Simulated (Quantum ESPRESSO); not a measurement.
The P K edge of atom 9 in CdPS3 (R3), with 3 S at 2.02 Å (pyramidal, site symmetry 3), was computed in 3 ways: full core hole (charged cell), half core hole and no core hole. Program and functional: Quantum ESPRESSO XSpectra, LDA, Lorentzian half width 0.4 eV; cells of 10 atoms.

Each run is counted from its own lowest empty level or Fermi level and scaled to a mean of 1 over its first 20 eV. (XSpectra's own axis starts at xe0, in the gap; it has been shifted.)

| E (eV) | run 1 | run 2 | run 3 |
| --- | --- | --- | --- |
| -2.0 | 0.06 | 0.10 | 0.08 |
| -1.4 | 0.08 | 0.14 | 0.10 |
| -0.8 | 0.11 | 0.23 | 0.16 |
| -0.2 | 0.17 | 0.40 | 0.27 |
| 0.4 | 0.32 | 1.05 | 0.59 |
| 1.0 | 0.76 | 2.40 | 1.55 |
| 1.6 | 1.64 | 3.58 | 2.68 |
| 2.2 | 2.08 | 2.26 | 2.38 |
| 2.8 | 1.57 | 1.29 | 1.62 |
| 3.4 | 2.05 | 1.29 | 1.73 |
| 4.0 | 1.41 | 0.90 | 1.03 |
| 4.6 | 1.15 | 0.77 | 0.95 |
| 5.2 | 0.83 | 0.70 | 0.72 |
| 5.8 | 0.78 | 0.62 | 0.72 |
| 6.4 | 1.07 | 0.88 | 1.00 |
| 7.0 | 1.05 | 0.97 | 1.00 |
| 7.6 | 0.92 | 0.82 | 0.84 |
| 8.2 | 0.89 | 0.71 | 0.79 |
| 8.8 | 0.86 | 0.73 | 0.80 |
| 9.4 | 0.87 | 0.79 | 0.83 |
| 10.0 | 0.93 | 0.86 | 0.90 |
| 10.6 | 0.93 | 0.84 | 0.87 |
| 11.2 | 0.92 | 0.79 | 0.83 |
| 11.8 | 0.85 | 0.77 | 0.79 |
| 12.4 | 0.78 | 0.71 | 0.73 |
| 13.0 | 0.78 | 0.71 | 0.75 |
| 13.6 | 0.83 | 0.78 | 0.80 |
| 14.2 | 0.84 | 0.78 | 0.80 |
| 14.8 | 0.82 | 0.76 | 0.79 |
| 15.4 | 0.82 | 0.77 | 0.79 |
| 16.0 | 0.87 | 0.82 | 0.85 |
| 16.6 | 0.92 | 0.86 | 0.90 |
| 17.2 | 0.99 | 0.86 | 0.90 |
| 17.8 | 0.90 | 0.75 | 0.80 |
| 18.4 | 0.87 | 0.77 | 0.80 |
| 19.0 | 0.88 | 0.77 | 0.82 |
| 19.6 | 0.90 | 0.77 | 0.82 |
| 20.2 | 0.79 | 0.74 | 0.75 |
| 20.8 | 0.78 | 0.69 | 0.72 |
| 21.4 | 0.75 | 0.67 | 0.70 |
| 22.0 | 0.76 | 0.69 | 0.72 |
| 22.6 | 0.75 | 0.71 | 0.72 |
| 23.2 | 0.83 | 0.76 | 0.80 |
| 23.8 | 0.82 | 0.79 | 0.81 |
| 24.4 | 0.86 | 0.77 | 0.82 |
| 25.0 | 0.87 | 0.75 | 0.80 |
| 25.6 | 0.83 | 0.70 | 0.76 |
| 26.2 | 0.84 | 0.69 | 0.76 |
| 26.8 | 0.83 | 0.66 | 0.75 |
| 27.4 | 0.85 | 0.65 | 0.74 |
| 28.0 | 0.83 | 0.64 | 0.71 |
| 28.6 | 0.73 | 0.58 | 0.62 |
| 29.2 | 0.72 | 0.57 | 0.63 |
| 29.8 | 0.73 | 0.62 | 0.66 |
| 30.4 | 0.73 | 0.62 | 0.66 |
| 31.0 | 0.71 | 0.61 | 0.64 |
| 31.6 | 0.69 | 0.58 | 0.62 |

Which run is which?

Run 1: no core hole (area from −2 to 6 eV 7.7, main maxima 2.1 eV (2.14), 3.5 eV (2.07), 6.5 eV (1.09) and 17.1 eV (1.00)). Run 2: full core hole (charged cell) (area from −2 to 6 eV 9.4, main maxima 1.5 eV (3.64), 3.4 eV (1.29), 6.9 eV (0.97) and 17.0 eV (0.88)). Run 3: half core hole (area from −2 to 6 eV 8.7, main maxima 1.8 eV (2.82), 3.2 eV (1.77), 6.6 eV (1.03) and 17.0 eV (0.93)). With each curve scaled to its own mean, the area from −2 to 6 eV with the hole is 9.4 against 7.7, and the centre of weight from −1 to 20 eV moves by -1.0 eV: the hole pulls the absorber's empty states down.

Measured cost of this study's runs, whether or not they are used above (LDA, CdPS3, 10 atoms, cutoff 40 Ry), all on 4 MPI ranks of Arm Neoverse V2, shared host:

| program | run | k-mesh | core hole | wall time |
| --- | --- | --- | --- | --- |
| Quantum ESPRESSO's pw.x | SCF | 5×5×5 | – | 54 s |
| Quantum ESPRESSO's xspectra.x | absorption spectrum | 5×5×5 | – | 2.7 min |
| Quantum ESPRESSO's pw.x | SCF | 4×4×4 | FCH | 37 s |
| Quantum ESPRESSO's xspectra.x | absorption spectrum | 5×5×5 | FCH | 2.2 min |
| Quantum ESPRESSO's pw.x | SCF | 4×4×4 | HCH | 33 s |
| Quantum ESPRESSO's xspectra.x | absorption spectrum | 5×5×5 | HCH | 2.3 min |

Each time is that of one step. Some steps read the files of earlier runs, which need not all be listed here.

[Hosts, paths, dates, database ids (printed as entryN), source tags and the programs' standing remarks are cut or masked in the printed files.]

[Lists of maxima count a maximum above −3 eV only where it reaches 4 % of the highest in the window and stands out from its surroundings by 2 % of it (1.5 % where it reaches 55 %); shoulders and weaker maxima are passed over, and of the rest the first, up to two pre-edge ones and the few strongest are named.]

[This study's Quantum ESPRESSO runs used version 7.5.]
